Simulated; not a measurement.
# SrWO4 (I4_1/a): G0W0 under other settings

Aim: change settings of a G0W0 run on SrWO4 (I4_1/a) and see what moves.

Main program and level: unnamed code; G0W0 on LDA, plane waves, PAW.

In doubt: masses and optical values from hybrid runs of this build are listed as unsure (step 3), which bears on the screening that GW takes from such a start.

### 1. Starting point

The structure is tetragonal, space group I4_1/a (No. 88). Conventional cell: a = 5.440 Å, b = 5.440 Å, c = 11.940 Å, α = 90.00°, β = 90.00°, γ = 90.00°. Sr has 8 O at 2.58 to 2.62 Å nearest. Nearest to W lie 4 O at 1.80 Å. Nearest to O lie 1 W at 1.80 Å and 2 Sr at 2.58 to 2.62 Å. Farther neighbours and most contacts between anions are not listed.

The cell and positions are those that the Materials Project relaxed with its own functionals (PBE, PBE+U or r2SCAN), kept fixed. Spin-orbit coupling is left out unless a step names it. The default PAW set here is soft_2. Its files were made with PBE.

### 2. The base run: 4×4×4 mesh, 450 empty bands, screening to 108 eV

G0W0 replaces the xc potential by the self-energy, built once from these orbitals. Only a window of levels is corrected, while the sums run over the empty bands that the input names.

Contents of input.yaml:

```yaml
crystal:
  lattice:
    - [-2.7201121709, 2.7201121709, 5.9699255756]
    - [2.7201121709, -2.7201121709, 5.9699255756]
    - [2.7201121709, 2.7201121709, -5.9699255756]
  atoms:
    - { symbol: Sr, position: [0.75, 0.25, 0.5] }
    - { symbol: Sr, position: [0.0, 0.0, 0.0] }
    - { symbol: W, position: [0.25, 0.75, 0.5] }
    - { symbol: W, position: [0.5, 0.5, 0.0] }
    - { symbol: O, position: [0.44084291, 0.81857378, 0.09339807] }
    - { symbol: O, position: [0.56857378, 0.97517571, 0.87773087] }
    - { symbol: O, position: [0.09744484, 0.69084291, 0.12226913] }
    - { symbol: O, position: [0.72517571, 0.34744484, 0.90660193] }
    - { symbol: O, position: [0.02482429, 0.90255516, 0.59339807] }
    - { symbol: O, position: [0.65255516, 0.55915709, 0.37773087] }
    - { symbol: O, position: [0.18142622, 0.27482429, 0.62226913] }
    - { symbol: O, position: [0.30915709, 0.43142622, 0.40660193] }
kpoints:
  mp_grid: { grid: [4, 4, 4] }
hamiltonian:
  xc: lda
scf:
  occupations: { method: fixed }
gw:
  n_empty_bands: 450
  ecut_chi: 108
  qp_bands: [v4, c4]
  qp_kpoints: band_edges
  screening: { model: contour_deformation }
```

On the command line:

```sh
> dft run input.yaml --threads 3 --pin off --max-ram 92160MiB --backend cuda --events-out ev --progress --plain --runs-dir out --devices 1 --max-vram 13GiB  # rebuilt from the run's record
```

Numbers of over 12 decimals in the logs are rounded to 6 here.

Log:

```text
GPUs: using 1 of 1 available (devices: 1).
Engine: dft, x86_64-unknown-linux-gnu
Pseudopotentials: kind: paw
Pseudopotential: Sr, paw, valence charge 10, recommended cutoff 420 eV (normal), Sr.paw
Pseudopotential: W, paw, valence charge 14, recommended cutoff 420 eV (normal), W.paw
Pseudopotential: O, paw, valence charge 6, recommended cutoff 420 eV (normal), O.paw
Functional definition: SPW92
  exchange = slater_x
  correlation = pw_c
device memory: the entry about to start is reckoned to put 4.2 GiB on a device that reports 55.3 GiB free (of which the cap on the GPU budget leaves the run 13.0 GiB)
GPU FFT provider: cuFFT
GPU libraries: cuBLAS 13.8.2, cuFFT 12.4.0, cuSOLVER 12.3.4
Crystal: 12 atoms, lattice volume = 176.686 Å³
Basis set: ecut = 420 eV, 3435 PW (Γ)
Bands: 60, of which v1, the nominal top of the filled ones, is band 48 counted from 1 (47 counted from 0)
Symmetry: 8 space group operations
Space group: I41/a (ITA 88), of the structure as read, at distance tolerance 5.6e-5 Å
k-points: 14 of 64
Non-local potential: Sr, projectors of the file, l = 0: 3, l = 1: 2, l = 2: 2
Non-local potential: W, projectors of the file, l = 0: 3, l = 1: 2, l = 2: 2, l = 3: 1
Non-local potential: O, projectors of the file, l = 0: 2, l = 1: 2, l = 2: 1
PAW form: soft (Blöchl's): semilocal exchange-correlation on the pseudo side does not see the compensation charge
PAW frozen core: Sr, regenerated for the run's functional, and the local potential with it (the file was generated under x = pbe(κ = 0.804, μ = 0.219515), c = pbe(β = 0.066725))
PAW frozen core: W, regenerated for the run's functional, and the local potential with it (the file was generated under x = pbe(κ = 0.804, μ = 0.219515), c = pbe(β = 0.066725))
PAW frozen core: O, regenerated for the run's functional, and the local potential with it (the file was generated under x = pbe(κ = 0.804, μ = 0.219515), c = pbe(β = 0.066725))
PAW one-centre angular grid: Sr, 110 points (default); XC on 64 Gauss nodes
PAW one-centre angular grid: W, 590 points (default); XC on 64 Gauss nodes
PAW one-centre angular grid: O, 110 points (default); XC on 64 Gauss nodes
Initial density: superposition of atomic densities (neutral atoms: chi_scale 0, normalization atom), corrected by the library's trained network
Initial wavefunctions: pseudopotential atomic-orbital guess
GPU buffer pool allocated for 110592 grid points (all kernels)
GPU transforms: local potential and band sums: pruned to the plane-wave sphere, on 48×48×48
Functional: x = slater, c = lda
SCF iter   1: F=—  HF=-31602.612229 eV  |F-HF|=—  |Δ(HF+E_count)|=         —  Δρ=1.77e-2  dr2=5.36e-1  ethr=1.77e-3  ⟨swp⟩=5.1  Hψ=3290  notcnv=0  defer=128
[...]
NSCF: frozen V_eff on 1 k-points
device memory: the entry about to start is reckoned to put 1.2 GiB on a device that reports 53.5 GiB free (of which the cap on the GPU budget leaves the run 13.0 GiB)
NSCF: frozen V_eff on 1 k-points
SCF converged after 7 iterations
Free energy (F): -31602.491921 eV
Harris-Foulkes:  -31602.491921 eV  (|F-HF|=7.30e-9)
Internal energy: -31602.491921 eV  (E = F + TS)
E sigma→0 (E₀):  -31602.491921 eV
Fermi energy:    6.167227 eV
--- Per-component energies (eV) ---
  E_band       = -797.058169
  E_kinetic    = 2770.744106
  E_local      = -6775.917119  (includes V_loc(G=0)·N_el)
  E_nonlocal   = 822.100726
  E_hartree    = 2281.418010
  E_xc         = -1446.636570
  E_vxc        = -1538.498149  (∫ρ·V_xc dr)
  E_paw        = -22988.220614  (= ΣΔE_a)
  E_vpaw       = -638.345415  (= ΣTr[D̂ρ^β])
  E_aug_tail   = 0.019861  (compensation charges beyond the density's cutoff)
  E_ewald      = -6267.930270
  E_core_change = 1.929949  (= ΣΔE_core)
  E_smearing   = -0.000000  (= −TS)
  E_closure    = 0.000000  (closes the sum)
  Σ components = -31602.491921   (vs F -31602.491921, Δ=0.00e0)
--- Band table (eV; the first three rows and the last of 14) ---
  k-point 0: bands = [... 44 lower, 5.4406, 5.8559, 6.1672, 6.1672, 10.5025, 10.8718, 11.1029, 11.1868, ... 8 higher]
  k-point 1: bands = [... 44 lower, 5.7306, 5.7515, 5.7754, 6.0366, 10.6754, 10.9713, 11.0047, 11.2848, ... 8 higher]
  k-point 2: bands = [... 44 lower, 5.7384, 5.7384, 5.7937, 5.7937, 10.7190, 10.7190, 11.1987, 11.1987, ... 8 higher]
  k-point 13: bands = [... 44 lower, 5.8252, 5.8252, 6.0866, 6.0866, 10.6081, 10.6081, 10.8963, 10.8963, ... 8 higher]
--- G₀W₀: contour deformation, 6 samples at zero and on the imaginary axis and 0 off it, 64 q-points, 450 empty bands' worth ---
  eigenvalues of the whole cell's RPA ε∞ on this k-mesh (on a slab, of 1 + 4πα/V) = 3.4608, 3.4608, 3.5201; static W/v taken at q = 0 is 0.287565
  gw.qp_kpoints: band_edges: 14 of 14 stored k-points solved, in 1 pass; an edge of the gap read off the rows below is read off those points alone
    ik  band        ε_KS         Σx   Σc(E_QP)       V_xc       Z   E_QP_lin       E_QP  E_QP is
     0    45      5.4406   -25.1477     4.2882   -20.2208  0.7536     4.7962     4.8020  root
     0    46      5.8559   -25.3955     4.3334   -20.4698  0.7531     5.2590     5.2637  root
     0    47      6.1672   -25.7519     4.3420   -20.8418  0.7532     5.5950     5.5991  root
     0    48      6.1672   -25.7519     4.3420   -20.8418  0.7532     5.5950     5.5991  root
     0    49     10.5025   -14.9513    -4.2003   -20.8230  0.8011    12.2031    12.1738  root
     0    50     10.8718   -15.3188    -4.1320   -21.1376  0.7995    12.5887    12.5585  root
     0    51     11.1029   -15.3338    -4.0168   -21.0448  0.7912    12.8297    12.7971  root
     0    52     11.1868   -16.1885    -4.0252   -21.9705  0.7919    12.9783    12.9437  root
[...]
13    49     10.6081   -14.5090    -4.1283   -20.2813  0.8030    12.2798    12.2520  root
    13    50     10.6081   -14.5090    -4.1283   -20.2813  0.8030    12.2798    12.2520  root
    13    51     10.8963   -15.5232    -4.0816   -21.3128  0.7980    12.6353    12.6043  root
    13    52     10.8963   -15.5232    -4.0816   -21.3128  0.7980    12.6353    12.6043  root
```

It took 38 s on 1 × NVIDIA H100 80GB HBM3 (shared by 6 runs) with 3 threads of AMD EPYC 7R13 (Zen 3), shared host; peak memory 1.9 GiB; 65 s of CPU time.

This step gave:

```yaml
bands_summed: 498
rpa_eps_infinity_on_this_mesh_eigenvalues: 3.461, 3.461, 3.520
plane_waves_in_the_screening_matrix: 439
q_points_in_the_mesh: 64
g0w0_gap_on_the_mesh: 6.575 eV
k_of_the_valence_top: 0, 0, 0
k_of_the_conduction_bottom: 0, 0, 0
starting_gap_on_the_mesh: 4.335 eV
z_at_the_valence_top: 0.7532
z_at_the_conduction_bottom: 0.8011
least_direct_g0w0_gap_on_the_computed_points: 6.575 eV
```

The gap on the mesh goes from 4.34 eV to 6.57 eV, a correction of +2.24 eV. Between the two edge states, bare exchange in place of the xc potential would open the gap by 10.78 eV, and correlation takes back 8.54 eV.

### 3. Variant: starting point

This step: G0W0 on r2SCAN0, plane waves, PAW.

Changes to input.yaml since step 2:

```diff
@@ -21,3 +21,3 @@
 hamiltonian:
-  xc: lda
+  xc: r2scan0
 scf:
@@ -25,4 +25,4 @@
 gw:
-  n_empty_bands: 450
-  ecut_chi: 108
+  n_empty_bands: 401
+  ecut_chi: 100
   qp_bands: [v4, c4]
```

Log:

```text
GPUs: using 1 of 1 available (devices: 1).
[...]
davidson cushion auto → on  (no smearing: the cushion is to keep the highest requested band from converging to the state above it; pin scf.eigensolver.cushion to override)
[...]
GPU FFT provider: cuFFT
GPU libraries: cuBLAS 13.8.2, cuFFT 12.4.0, cuSOLVER 12.3.4
Crystal: 12 atoms, lattice volume = 176.686 Å³
Basis set: ecut = 500 eV, 4433 PW (Γ), exchange–correlation on 216×216×216 points (64 copies of the dense FFT grid, shifted against one another)
Bands: 60, of which v1, the nominal top of the filled ones, is band 48 counted from 1 (47 counted from 0)
[... 1 set-up line as in the run before ...]
[...]
k-points: 14 of 64
[...]
GPU buffer pool allocated for 157464 grid points (all kernels)
[...]
SCF iter   1: F=—  HF=-32467.248591 eV  |F-HF|=—  |Δ(HF+E_count)|=         —  Δρ=1.11e-2  dr2=3.32e-1  dr2_τ=7.59e-1  ethr=1.77e-3  ⟨swp⟩=9.6  Hψ=4260  notcnv=0
[...]
SCF iter   4: F=-32467.385400 eV  HF=-32467.385998 eV  |F-HF|=5.98e-4  |Δ(HF+E_count)|=   5.60e-5  Δρ=5.52e-4  dr2=7.94e-4  dr2_τ=8.33e-5  ethr=6.14e-6  ⟨swp⟩=3.7  Hψ=2108  notcnv=0
SCF 1 stopped early in 4 iterations: F = -32467.385400 eV  dr2 = 7.94e-4
[...]
GPU FFT provider: cuFFT
GPU libraries: cuBLAS 13.8.2, cuFFT 12.4.0, cuSOLVER 12.3.4
[...]
GPU buffer pool allocated for 157464 grid points (all kernels)
[...]
k-point 0: bands = [... 44 lower, 3.9873, 4.4227, 4.7378, 4.7378, 11.7816, 12.1275, 12.3933, 12.4546, ... 2 higher]
  k-point 1: bands = [... 44 lower, 4.2851, 4.3045, 4.3247, 4.6021, 11.9448, 12.2378, 12.2656, 12.5508, ... 2 higher]
  k-point 2: bands = [... 44 lower, 4.2832, 4.2832, 4.3488, 4.3488, 11.9834, 11.9834, 12.4657, 12.4657, ... 2 higher]
  k-point 13: bands = [... 44 lower, 4.3913, 4.3913, 4.6489, 4.6489, 11.8883, 11.8883, 12.1677, 12.1677, ... 2 higher]
  guard bands above this table: 6 of the run's 60 bands. The solve was not asked for them (output.publish_guard_bands: true or output.eigenvalues: true publishes all)
[...]
bands read: the sum over 449 bands ends inside a degenerate multiplet in 3 slots, whose members it reads at an even weight; the widest, k=2: bands 449 to 450 (counted from 1) at 1/2 each
[...]
0    45      3.9873   -25.3288     3.7445   -21.9902  0.8082     4.3920     4.3932  root
     0    46      4.4227   -25.6145     3.8012   -22.2796  0.8076     4.8875     4.8891  root
     0    47      4.7378   -25.8763     3.7987   -22.5745  0.8078     5.2329     5.2346  root
     0    48      4.7378   -25.8763     3.7987   -22.5745  0.8078     5.2329     5.2346  root
     0    49     11.7816   -14.7953    -3.7099   -19.4226  0.8464    12.7036    12.6990  root
     0    50     12.1275   -15.0939    -3.6572   -19.7117  0.8459    13.0932    13.0881  root
     0    51     12.3933   -15.6101    -3.5552   -20.2178  0.8386    13.4522    13.4457  root
     0    52     12.4546   -15.9406    -3.5549   -20.5637  0.8407    13.5293    13.5228  root
[...]
13    49     11.8883   -14.4047    -3.6498   -18.9622  0.8479    12.8004    12.7960  root
    13    50     11.8883   -14.4047    -3.6498   -18.9622  0.8479    12.8004    12.7960  root
    13    51     12.1677   -15.3296    -3.6167   -19.9373  0.8445    13.1641    13.1587  root
    13    52     12.1677   -15.3296    -3.6167   -19.9373  0.8445    13.1641    13.1587  root
[key lines of the parts left out:]
Free energy (F): -32454.505493 eV
Fermi energy:    4.737782 eV
```

Run time: 2.2 min. Hardware: 1 × NVIDIA H100 80GB HBM3 (shared by 6 runs) with 3 threads; peak memory 3.3 GiB; 3 min of CPU time.

The G0W0 gap on the mesh is 7.464 eV.

Against the base:

```
              setting  base  variant
                start   LDA  r2SCAN0
          empty bands   450      401
screening cutoff (eV)   108      100
```

```
                                    quantity  variant   base
                    starting gap on the mesh    7.044  4.335
                        G0W0 gap on the mesh    7.464  6.575
least direct G0W0 gap on the computed points    7.464  6.575
                        Z at the valence top    0.808  0.753
                  Z at the conduction bottom    0.846  0.801
```

### 4. Results

| Item | Value |
| --- | --- |
| base | 6.57 eV, 38 s |
| starting point | 7.46 eV, 2.2 min |

In words: Starting point: the gap moves by +0.89 eV and the time by a factor of 3.5 (the plane-wave cutoff goes from 420 to 500 eV). The variant differs from the base in start, empty bands and screening cutoff together, so the change can't be laid to one of them. All runs here use a coarse mesh and modest cutoffs; they test settings and are not final values. The many-body steps are scalar-relativistic: spin-orbit coupling is not in them.

[Paths, hosts, dates, memory and timing lines, banners, echoed tables and standing remarks are left out of the program output.]

[Logs are printed without paths, hosts, clocks, repeated set-up lines and the standing remarks that a program may print on its own settings, such as how far it seeks lower states.]

[Runs of the session that timed out or met a known fault of the program may be left out.]

[Cells called generated may have been cut or substituted from an entry of the Crystallography Open Database or the Materials Project.]

[Hosts, paths, dates, database ids (printed as entryN), source tags and the programs' standing remarks are cut or masked in the printed files.]
